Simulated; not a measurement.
# CdGa2Se4 (I-4): the dielectric response by several routes, part 2 of 2

Aim: the electronic dielectric constant of CdGa2Se4 (I-4) by perturbation theory, a sum over states and the RPA step of G0W0.

Linear response on LDA, plane waves, PAW. Known limits of the many-body steps: not at the basis limit; no spin-orbit coupling.

So far. Step 2 (Response to a homogeneous field): One over ε∞ averages 0.13, well under the quarter of exact exchange in PBE0, which by this rule of thumb may open the gap too far. Step 3 (Independent-particle spectrum): The sum gives ε∞ = 8.75 and 8.65 without local fields.

## Step 3: Independent-particle spectrum (continued)

Level of this step: independent-particle optics on LDA, plane waves, PAW; PAW set soft_1.

Independent particles, no local fields, Gaussian width 0.2 eV. ε₁ against photon energy:

| photon energy (eV) | xx=yy | zz |
| --- | --- | --- |
| 0.0 | 8.71 | 8.61 |
| 0.5 | 8.86 | 8.75 |
| 1.0 | 9.44 | 9.25 |
| 1.5 | 10.4 | 10.5 |
| 2.0 | 10.8 | 11.3 |
| 2.5 | 12.9 | 13.7 |
| 3.0 | 11.4 | 9.27 |
| 3.5 | 8.86 | 8.91 |
| 4.0 | 7.99 | 7.86 |
| 4.5 | 6.96 | 4.41 |
| 5.0 | 4.15 | 3.07 |
| 5.5 | 0.636 | 0.905 |
| 6.0 | -0.605 | -0.0567 |
| 6.5 | -2.09 | -0.179 |
| 7.0 | -2.49 | -2.07 |
| 7.5 | -2.80 | -2.27 |
| 8.0 | -2.30 | -2.51 |
| 8.5 | -2.57 | -2.36 |
| 9.0 | -2.31 | -1.55 |
| 9.5 | -1.90 | -1.55 |
| 10.0 | -1.34 | -1.15 |
| 10.5 | -1.21 | -1.16 |
| 11.0 | -1.14 | -1.17 |
| 11.5 | -1.14 | -1.35 |
| 12.0 | -0.955 | -1.04 |
| 12.5 | -0.754 | -0.792 |
| 13.0 | -0.588 | -0.620 |
| 13.5 | -0.358 | -0.421 |
| 14.0 | -0.286 | -0.310 |
| 14.5 | -0.161 | -0.177 |
| 15.0 | -0.114 | -0.185 |
| 15.5 | -0.0901 | -0.111 |
| 16.0 | -0.0124 | -0.0116 |
| 16.5 | 0.0719 | 0.0707 |
| 17.0 | 0.162 | 0.146 |
| 17.5 | 0.194 | 0.207 |
| 18.0 | 0.243 | 0.243 |
| 18.5 | 0.289 | 0.299 |
| 19.0 | 0.319 | 0.347 |
| 19.5 | 0.348 | 0.352 |
| 20.0 | 0.368 | 0.394 |
| 20.5 | 0.413 | 0.401 |
| 21.0 | 0.392 | 0.388 |
| 21.5 | 0.409 | 0.387 |
| 22.0 | 0.466 | 0.448 |
| 22.5 | 0.477 | 0.452 |
| 23.0 | 0.492 | 0.486 |
| 23.5 | 0.514 | 0.514 |
| 24.0 | 0.550 | 0.550 |
| 24.5 | 0.581 | 0.574 |
| 25.0 | 0.593 | 0.591 |

## Step 4: RPA screening from the G0W0 run

Now the one-shot GW correction: screening in the RPA, then the self-energy of the levels asked for. This step takes PAW set soft_1 files.

This step: G0W0 on LDA, plane waves, PAW; PAW set soft_1.

File input.yaml:

```yaml
crystal:
  lattice:
    - [-2.8715, 2.8715, 5.365]
    - [2.8715, -2.8715, 5.365]
    - [2.8715, 2.8715, -5.365]
  atoms:
    - { symbol: Cd, position: [0.0, 0.0, 0.0] }
    - { symbol: Ga, position: [0.75, 0.25, 0.5] }
    - { symbol: Ga, position: [0.5, 0.5, 0.0] }
    - { symbol: Se, position: [0.3968223944, 0.4127217193, 0.5321185268] }
    - { symbol: Se, position: [0.5872782807, 0.1193968075, -0.0158993249] }
    - { symbol: Se, position: [0.8806031925, 0.8647038676, 0.4678814732] }
    - { symbol: Se, position: [0.1352961324, 0.6031776056, 1.0158993249] }
kpoints:
  mp_grid: { grid: [4, 4, 4] }
hamiltonian:
  xc: lda
  pseudopotentials: { kind: paw, paw: { folder: soft_1 }, xc_functional: pbe }
scf:
  occupations: { method: fixed }
gw:
  n_empty_bands: 970
  ecut_chi: 180.0
  qp_bands: [v2, c2]
  qp_kpoints: band_edges
  screening: { model: contour_deformation }
```

Run with:

```bash
> dft run input.yaml --threads 24 --pin off --max-ram 82944MiB --backend cuda --events-out ev --progress --plain --runs-dir out --devices 1 --max-vram 78GiB
```

Numbers of over 12 decimals in the logs are rounded to 6 here.

What it wrote:

```text
GPUs: using 1 of 1 available (devices: 1).
[...]
Crystal: 7 atoms, lattice volume = 176.949 Å³
Basis set: ecut = 420 eV, 3457 PW (Γ)
Bands: 66, of which v1, the nominal top of the filled ones, is band 55 counted from 1 (54 counted from 0)
Symmetry: 4 space group operations
[...]
k-points: 14 of 64 (time reversal used)
[...]
1    56      9.2225   -11.0927    -3.9454   -15.5410  0.7690     9.7307     9.7253  root
     1    57      9.4475    -8.3706    -3.9925   -12.7982  0.7816     9.8865     9.8826  root
[...]
13    54      5.5936   -17.4297     1.9208   -14.8700  0.7423     4.9426     4.9547  root
    13    55      5.5936   -17.4297     1.9208   -14.8700  0.7423     4.9426     4.9547  root
    13    56      8.9140    -9.1314    -3.8698   -13.4625  0.7813     9.3794     9.3752  root
    13    57      9.0677    -9.6145    -3.9279   -14.0394  0.7767     9.5698     9.5647  root
[key lines of the parts left out:]
SCF converged after 9 iterations
```

Elapsed: 1.9 min, on 1 × NVIDIA GB200 (shared by 2 runs) with 24 threads of Arm Neoverse V2, shared host; peak memory 4.6 GiB; 4.4 min of CPU time.

Numbers from this step:

```
bands summed                                 : 1025
RPA ε∞ on this mesh (eigenvalues)            : 7.954, 8.291, 8.291
plane waves in the screening matrix          : 975
G0W0 gap on the mesh                         : 2.353 eV
k of the valence top                         : 0, 0, 0
k of the conduction bottom                   : 0, 0, 0
starting gap on the mesh                     : 1.287 eV
least direct G0W0 gap on the computed points : 2.353 eV
```

The gap on the mesh goes from 1.29 eV to 2.35 eV, a correction of +1.07 eV. Between the two edge states, bare exchange in place of the xc potential would open the gap by 6.10 eV, and correlation takes back 5.03 eV.

Mean over the mesh in bins of 0.25 1/Å. Table of static inverse dielectric function, diagonal by length of q+G:

length of q+G (Å⁻¹), static inverse dielectric function, diagonal and a bar from the least value:
```
     0.31      0.166 
     0.53      0.217 ##
     0.76      0.281 ####
     1.00      0.356 #######
     1.24      0.429 ##########
     1.49      0.502 ############
     1.74      0.575 ###############
     2.01      0.644 #################
     2.26      0.700 ###################
     2.50      0.745 #####################
     2.76      0.783 #######################
     3.01      0.816 ########################
     3.26      0.844 #########################
     3.51      0.870 ##########################
     3.76      0.891 ##########################
     4.00      0.910 ###########################
     4.25      0.926 ############################
     4.50      0.939 ############################
     4.75      0.949 #############################
     5.00      0.957 #############################
     5.25      0.964 #############################
     5.50      0.970 #############################
     5.75      0.975 ##############################
     6.01      0.979 ##############################
     6.25      0.983 ##############################
     6.50      0.986 ##############################
     6.75      0.988 ##############################
```

## Step 5: The values together

Times are wall times on 1 × NVIDIA GB200 (shared by 2 runs) with 24 threads of Arm Neoverse V2, shared host, good to a factor of about two.

| method | mesh | ε∞, low | middle | high | mean | time |
| --- | --- | --- | --- | --- | --- | --- |
| perturbation theory (local fields and xc kernel) | 6×6×6 (response on 512 points) | 7.85 | 7.85 | 7.85 | 7.85 | 19 s |
| sum over states (no local fields) | 6×6×6 | 8.65 | 8.75 | 8.75 | 8.72 | 6.7 s |
| RPA with local fields, on the GW mesh | 4×4×4 | 7.95 | 8.29 | 8.29 | 8.18 | 1.9 min |

## Step 6: Outcome

```json
{"perturbation theory (local fields and xc kernel)": "7.85, 7.85, 7.85", "sum over states (no local fields)": "8.65, 8.75, 8.75", "RPA with local fields, on the GW mesh": "7.95, 8.29, 8.29"}
```

Mean Born effective charge: Cd1 2.22, Ga2 2.56, Ga3 2.63, Se4 -1.85 e. The most distinct maxima of the ε₂ (xx=yy) lie at 3.1 and 5.2 eV, the highest at 5.2 eV. The loss function (xx=yy) has its highest peak at 16.7 eV. The sum without local fields gives 8.72 in the mean against 7.85 by perturbation theory; local fields lower ε∞ and the xc kernel gives part of it back, though the sum also carries the error of its own mesh. The RPA values on the 4×4×4 mesh average 1.04 times those of perturbation theory (means 8.18 and 7.85). Without the xc kernel RPA should lie a little lower; it lies higher here. Perturbation theory sums its response on a denser mesh of its own, so the coarser sum of the GW run is the likely cause. LDA usually puts the gap too low, which tends to raise ε∞. Ions are clamped, so the lattice part of the static constant is not in these numbers.

[Paths, hosts, dates, memory and timing lines, banners, echoed tables and standing remarks are left out of the program output.]

[Logs are printed without paths, hosts, clocks, repeated set-up lines and the standing remarks that a program may print on its own settings, such as how far it seeks lower states.]

[Runs of the session that timed out or met a known fault of the program may be left out.]

[Cells called generated may have been cut or substituted from an entry of the Crystallography Open Database or the Materials Project.]

[Hosts, paths, dates, database ids (printed as entryN), source tags and the programs' standing remarks are cut or masked in the printed files.]
